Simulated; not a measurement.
# C_Si-V_C (0) in a 64-atom cell of SiC (F-43m), part 2 of 2

Aim: the structure, spin and electronic states of C_Si-V_C in SiC (F-43m) with charge 0. The model is a cell of 64 host atoms with 1 site emptied and 1 C put on a site of the host.

Plane-wave PAW DFT, LDA; relaxation and single points of a defect supercell.

So far. Step 2 (Relaxing the atoms, LDA): Among the atoms that came to bonding distance: C30–C56 1.54 Å (from 1.87); C45–C56 1.54 Å (from 1.87); C52–C56 1.54 Å (from 1.87).

### 3. Levels and charges at this geometry

Level of this step: plane-wave PAW DFT, LDA; single point of a neutral defect supercell on the structure relaxed with LDA.

Defect states can disperse in a cell of this size, so the energy is taken again at a 2×2×2 shifted mesh, on the relaxed structure. This run also reports how far each state near the gap is spread.

The sampling is now a 2×2×2 shifted mesh.

Input file q0.point/input.yaml:

```yaml
crystal:
  checkpoint: "../q0.relax_smeared.run"
  host: checkpoint
basis:
  ecutwfc: 420
  xc_grid: 2
hamiltonian:
  xc: lda
kpoints:
  mp_grid: { grid: [2, 2, 2], shift: [0.5, 0.5, 0.5] }
scf:
  occupations: { method: fermi_dirac, width: 0.01 }
  max_iter: 60
output:
  forces: true
  eigenvalues: true
  charged_corrections:
    epsilon: 7.06
    static_epsilon: 10.43
    defect_position: [0.4375, 0.4375, 0.4375]
  eigenstates: { localisation: true }
  populations: true
  band_densities: [{ bands: [v1, v1] }, { bands: [c1, c1] }]
  write_density: true
  write_potential: true
  volumetric_format: npy
checkpoint:
  write: "../q0.point.run"
  compress: false
  write_wavefunctions: false
  write_every: 100000
```

On the command line:

```sh
$ dft run input.yaml --threads 4 --pin off --max-ram 9420MiB --backend cpu --events-out ev --progress --plain --runs-dir out
```

Numbers of over 12 decimals in the logs are rounded to 6 here.

The log of the run:

```text
[...]
crystal.checkpoint: the structure is that of <dir>, a `relax` run, at its step 8: its result, under lda at a charge of 0 e; 63 atoms read, 0 with a starting moment; no density is read with it (checkpoint.read); crystal.structure_sha256 for this input is
[...]
Crystal: 63 atoms, lattice volume = 649.000 Å³
Basis set: ecut = 420 eV, 12797 PW (Γ), exchange–correlation on 120×120×120 points (8 copies of the dense FFT grid, shifted against one another)
Bands: 189, of which v1, the nominal top of the filled ones, is band 126 counted from 1 (125 counted from 0)
Symmetry: 1 space group operations
[...]
k-points: 4 of 8 (time reversal used)
[...]
SCF iter   1: F=—  HF=-26655.292058 eV  |F-HF|=—  |Δ(HF+E_count)|=         —  Δρ=1.07e-2  dr2=1.31e0  ethr=1.77e-3  ⟨swp⟩=6.0  Hψ=3528  notcnv=0  defer=115
[...]
SCF iter   7: F=-26654.976268 eV  HF=-26654.976268 eV  |F-HF|=3.47e-8  |Δ(HF+E_count)|=   1.47e-7  Δρ=2.80e-6  dr2=7.01e-8  ethr=3.97e-11  ⟨swp⟩=19.5  Hψ=6609  notcnv=0
SCF 1 converged in 7 iterations: F = -26654.976268 eV  dr2 = 7.01e-8
[...]
SCF converged after 7 iterations
Free energy (F): -26654.976268 eV
[...]
Internal energy: -26654.976268 eV  (E = F + TS)
E sigma→0 (E₀):  -26654.976268 eV
Fermi energy:    11.077759 eV
[...]
--- Forces (eV/Å), atoms counted from 1 ---
  atom   1  Si    -0.16343368    -0.16381963     0.16462469
  atom   2  Si    -0.02061454     0.15768777    -0.16016309
  [... 8 atoms left out ...]
  atom  11  Si     0.20655980    -0.22704739    -0.20669627
  [... 6 atoms left out ...]
  atom  18  Si     0.20918663     0.20421406     0.22833684
  [... 8 atoms left out ...]
  atom  27  Si     0.20971703    -0.05135542     0.07722999
  [... 2 atoms left out ...]
  atom  30  C     -0.11907973     0.19668997    -0.19529641
  [... 2 atoms left out ...]
  atom  33  Si    -0.23002473     0.20475623    -0.20961927
  [... 11 atoms left out ...]
  atom  45  C      0.19531502     0.19623641     0.11835283
  [... 3 atoms left out ...]
  atom  49  Si    -0.04600912     0.20964322     0.08074634
  atom  50  Si    -0.08425460     0.21460017     0.04577587
  [... 1 atom left out ...]
  atom  52  C      0.19488009    -0.12271387    -0.19394527
  [... 3 atoms left out ...]
  atom  56  C     -0.25058353    -0.25196633     0.24975983
  [... 7 atoms left out ...]
  max |Σ_I F_I| component: 1.94e-5 eV/Å
--- Band table (eV) ---
[...]
[... further k-points left out ...]
--- Löwdin populations: 63 sites ---
  site symbol       q [e]
     0     Si      2.9573
     1     Si      2.9480
  [... 8 atoms left out ...]
    10     Si      3.1768
  [... 6 atoms left out ...]
    17     Si      3.1764
  [... 8 atoms left out ...]
    26     Si      2.9860
  [... 2 atoms left out ...]
    29      C      4.6665
  [... 2 atoms left out ...]
    32     Si      3.1761
  [... 11 atoms left out ...]
    44      C      4.6665
  [... 3 atoms left out ...]
    48     Si      2.9862
    49     Si      2.9861
  [... 1 atom left out ...]
    51      C      4.6664
  [... 3 atoms left out ...]
    55      C      4.0417
  [... 7 atoms left out ...]
  spilling = 0.009960 (of n_electrons = 252.000000)
--- Band densities, each state counted as filled ---
  window                                       electrons  max residual (eV)  cut levels
  bands: [v1, v1]                               2.000000             3.1e-9           0
  bands: [c1, c1]                               2.000000             1.6e-4           1
```

The job ended after 36 s (4 threads of Arm Neoverse V1, shared host; peak memory 2.3 GiB; 2.3 min of CPU time).

The column dr2 measures how far the density is from self-consistency, as an energy; F and HF (Harris–Foulkes) agree once it is small.

Under LDA at a 2×2×2 shifted mesh the largest force component on this structure is 0.43 eV/Å, so it isn't at rest in these settings.

States next to the filling edge at the first k-point, on the run's own zero (eigenstates.tsv). The participation number counts the atoms that a state is spread over, of 63; bands count from 0.

```tsv
spin	band	energy (eV)	occupation	participation	largest share on	share
both	120	8.443	2.00	29.4	C63	0.11
both	121	8.675	2.00	18.2	Si11	0.12
both	122	8.713	2.00	42.6	C15	0.04
both	123	8.900	2.00	38.8	C15	0.06
both	124	8.901	2.00	38.8	C39	0.06
both	125	10.771	2.00	12.0	C56	0.26
both	126	11.498	0.00	47.8	Si33	0.06
both	127	11.498	0.00	48.0	Si11	0.06
both	128	11.863	0.00	13.9	Si33	0.20
both	129	11.864	0.00	13.8	Si11	0.22
both	130	11.915	0.00	32.8	C56	0.13
```

Under LDA at the first k-point of a 2×2×2 shifted mesh, the highest filled state is spread over 12 of 63 atoms, and the lowest empty one, 0.73 eV above it, is spread over 48 of 63 atoms.

Löwdin populations of the atoms near the centre, and their excess over far atoms of the same element, which can also hold differences between inequivalent host sites (the log counts sites from 0):

```tsv
atom	distance from the centre (Å)	electrons	excess
C56	1.53	4.042	-0.921
C52	2.19	4.666	-0.297
C30	2.19	4.666	-0.297
C45	2.20	4.667	-0.297
Si18	2.42	3.176	0.213
Si33	2.42	3.176	0.213
Si11	2.42	3.177	0.214
Si49	3.13	2.986	0.023
```

Smooth density of the highest filled band in the ac plane at fractional y = 0.437, through the centre, with atoms of C within 0.45 Å of it.

Values in units of 1e-2 Å⁻³, 13 rows by 16 columns, each cell a mean:
```
0.4 0.3 0.1 0.0 0.0 0.1 0.1 0.0 0.0 0.0 0.1 0.0 0.1 0.2 0.1 0.2
0.1 0.2 0.2 0.1 0.0 0.2 0.2 0.1 0.0 0.1 0.2 0.1 0.3 1.5 0.9 0.1
0.1 0.2 0.2 0.1 0.0 0.1 0.1 0.0 0.1 0.4 1.2 1.2 0.2 0.7 0.6 0.1
0.1 0.2 0.2 0.2 0.1 0.0 0.0 0.0 0.1 0.7 2.7 3.7 1.7 0.3 0.1 0.1
0.1 0.3 0.7 0.3 0.1 0.0 0.1 0.2 0.1 0.8 3.3 2.8 1.6 0.6 0.1 0.0
0.1 0.3 0.5 0.1 0.0 0.1 0.4 1.6 2.2 0.5 0.4 0.4 0.3 0.2 0.1 0.0
0.1 0.2 0.1 0.1 0.2 0.2 0.5 2.3 3.9 1.4 0.1 0.0 0.0 0.0 0.0 0.0
0.1 0.1 0.2 0.5 0.6 0.4 0.2 0.6 1.0 0.5 0.1 0.0 0.0 0.2 0.2 0.0
0.0 0.1 0.4 1.2 2.0 1.3 0.5 0.2 0.1 0.1 0.0 0.0 0.1 0.2 0.2 0.1
0.0 0.1 0.2 0.8 1.9 1.9 0.8 0.3 0.1 0.0 0.1 0.1 0.1 0.0 0.0 0.0
0.0 0.2 0.4 0.3 0.6 0.8 0.4 0.2 0.1 0.4 0.5 0.3 0.2 0.1 0.1 0.0
0.2 0.2 0.3 0.2 0.1 0.1 0.2 0.1 0.2 0.5 0.4 0.2 0.2 0.2 0.2 0.2
0.5 0.3 0.1 0.0 0.0 0.0 0.1 0.1 0.1 0.1 0.1 0.1 0.1 0.1 0.2 0.4
```
Columns run along a (8.7 Å), rows up along c (8.7 Å). Atoms in or near the plane, at fractional coordinates: C at (0.61, 0.61).

Smooth density of the lowest empty band in the ac plane at fractional y = 0.437, through the centre, with atoms of C within 0.45 Å of it.

Ten steps, logarithmic in the rise over the least value, from '_' (0.000 Å⁻³) to '@' (0.052 Å⁻³), each cell a mean:
```
==++++==--::____________::------------::..--====
--========--..__........::------------::::==++==
::--======--::..::::....::------------------==--
::--======--::..::::____..::----==----====--::..
----======--....::..____..::--==++==::--==--::::
--========--..::::::..____..--++**++--::--------
----------::::----::::..__::==**####++==--------
--------==--::----::::....::++##%%##**++==------
::..--++++--::::::::::::::::++####**++==--------
..::==++++::..::::::--====----++++==------------
..::====--..::------++**##**--::::::..::::------
__::--::::--========++##%%##==::..____....::::::
..----==++****++==--==**##**==::....______....__
::--==++**####**++----==++++--::::::..____....__
::--++**##%%%%##**==----==--::::::::::..::::..__
..--==**%%@@@@@@##**++====--::::----::::::::..__
__::==++##@@@@@@@@##**++==--::::----::......____
__..::==**##@@@@@@%%##**==::..::::::....::::..__
..__::----==##@@@@%%##**--..::----::----------::
::..--++==--**######**++::--++++==--==========--
==--::==++--==++****++==::==++++----============
++++==::--::::====++==----====------==========++
++**++--..__..::--------::::::..----==------==++
++++++==::..____..::::..__....::--------::::--==
```
Columns run along a (8.7 Å), rows up along c (8.7 Å). Atoms in or near the plane, at fractional coordinates: C at (0.61, 0.61).

Electrostatic potential energy in the ac plane at fractional y = 0.437, through the centre, with atoms of C within 0.45 Å of it. With pseudopotentials it is smooth inside the atoms' cores, unlike the true potential.

Values in eV, 13 rows by 16 columns, each cell a mean:
```
-15   2  11  12  12   8   2 -10 -16   1  10  12  12   8   2 -10
  8  10  11   9   7  -4 -11   5   8  10  10   9   7  -5 -11   6
 12  12   7  -8 -16  -2   6  11  12  12   7  -9 -13   0   6  11
 12  10   4 -15 -25  -4  10  12  12   9   4 -13 -19   1  11  12
  9  -1  -9   2   3   8  12  12   8 -16 -17   3   5   9  11  10
 -9  -1   1  10  12  13  13  12   6 -10  -9   9  12  11   7  -5
-26  -2  10  12  13  14  14  13  11  10  11  12  12  11   4 -19
 -1   7  11  11  12  13  14  14  14  13  12  11  10   1  -6   0
 11  11   8   0  -1   8  13  14  13  12   8  -3  -4  -2  -3   9
 12  11   2 -23 -26  -1  11  13  13  11   3 -22 -25  -1  10  12
 11   5  -1  -9 -11   4  11  12  11   3  -2  -4  -5   6  11  12
  3  -3  -6   7   9  11  10   5   3  -5  -7   8  11  11  10   5
-22  -1   8  12  12  11   5 -17 -23  -2   9  12  13  12   5 -16
```
Columns run along a (8.7 Å; values clipped at the 3rd and 97th percentile), rows up along c (8.7 Å). Atoms in or near the plane, at fractional coordinates: C at (0.61, 0.61).

From the caveats of place-levels on the LDA run of this state at a 2×2×2 shifted mesh, each cut to its opening words:

- charge 0: a band-filling correction moves a carrier to the host's band edge, which changes its energy by -0.178 eV
- charge 0: its displacements don't fall off away from the defect: farther atoms stand 0.021 Å off the host's places

### 4. Summary of results

| Quantity | Value |
| --- | --- |
| charge | 0 |
| total moment | none, the run has no spin polarisation |
| energy gained in the first finished relaxation of this state as set up | 4.77 eV, from the randomly displaced start |
| largest displacement from the ideal sites | 0.60 Å |
| atoms nearest to the centre | C 1.53, C 2.19, C 2.19, C 2.20, Si 2.42, Si 2.42, Si 2.42 Å |
| highest filled state at the first k-point | spread over 12 of 63 atoms |
| lowest empty state at the first k-point | 0.73 eV above it, spread over 48 of 63 atoms |

In words: At charge 0 the cell relaxes by 4.77 eV from its start (a figure that depends in part on that start) in its first finished relaxation; after the last one (LDA) atoms stand up to 0.60 Å from the ideal sites; at the first k-point the highest filled state is spread over 12 of 63 atoms and the lowest empty one lies 0.73 eV above it. place-levels (LDA) holds charge 0 at 0 μB (lowest) and 2 μB (0.40 eV over the lowest), and puts (+1/0) at 1.39 eV (with band filling) above the valence top, with a gap of 1.30 eV. The energy fell by 4.766 eV from the randomly displaced start; against the sites as typed, C56 ends farthest off, by 0.60 Å, once the mean shift is taken out. Under LDA at a 2×2×2 shifted mesh, the place-levels run that reads this state adds a band-filling term of -0.18 eV, which it does where it finds carriers beyond a band edge of the host. Limits: the images are only 8.7 Å apart; LDA makes the gap too small and tends to spread out bound carriers; force components of up to 0.43 eV/Å remain in a run at the final settings.

[Logs are printed without paths, hosts, clocks, repeated set-up lines and the standing remarks that a program may print on its own settings, such as how far it seeks lower states.]

[Hosts, paths, dates, database ids (printed as entryN), source tags and the programs' standing remarks are cut or masked in the printed files.]

[A defect's name tells the site on which it was built; relaxed atoms can leave that site.]

[For some hosts the program warned that the k-mesh of the response run may be too coarse for force constants and the static dielectric constant; such warnings are not shown here.]
